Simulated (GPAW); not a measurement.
Planning a run of GPAW 26.7.0 on BaS (Fm-3m). The input:

```python
import json
import numpy as np
from gpaw.mpi import world
from gpaw.response.g0w0 import G0W0

gw = G0W0('full.gpw',
    filename='gw',
    kpts=[0, 5],
    bands=(6, 10),
    ecut=100,
    nbands=147,
    integrate_gamma='WS',
    ppa=True)
gw.calculate()
res = {mode: {k: v for k, v in r.items() if k != 'sigma_eskwn'}
       for mode, r in gw.all_results.items()}

if world.rank == 0:
    with open('result.json', 'w') as f:
        json.dump(res, f, default=lambda x: x.tolist())
```

```sh
mpirun -n 4 gpaw python run.py
```

The stored states that it reads are on a 4×4×4 mesh. It takes space group Fm-3m (No. 225, cubic). Conventional cell: a = 6.388 Å, b = 6.388 Å, c = 6.388 Å, α = 90.00°, β = 90.00°, γ = 90.00°. Ba has 6 S at 3.19 Å nearest. Nearest to S lie 6 Ba at 3.19 Å. Farther neighbours and most contacts between anions are not listed.

Question: How long will it take on 4 MPI ranks of Arm Neoverse V2, shared host, and how much memory?

It took 30 s; on shared hardware allow 15 s to 60 s. Peak host memory was 1.3 GiB.

The screening grows as filled bands × empty bands × pairs of k points, times the square of the screening basis for the matrix.

[Paths, hosts, dates, memory and timing lines, banners, echoed tables and standing remarks are left out of the program output.]

[Logs are printed without paths, hosts, clocks, repeated set-up lines and the standing remarks that a program may print on its own settings, such as how far it seeks lower states.]

[Runs of the session that timed out or met a known fault of the program may be left out.]

[Hosts, paths, dates, database ids (printed as entryN), source tags and the programs' standing remarks are cut or masked in the printed files.]
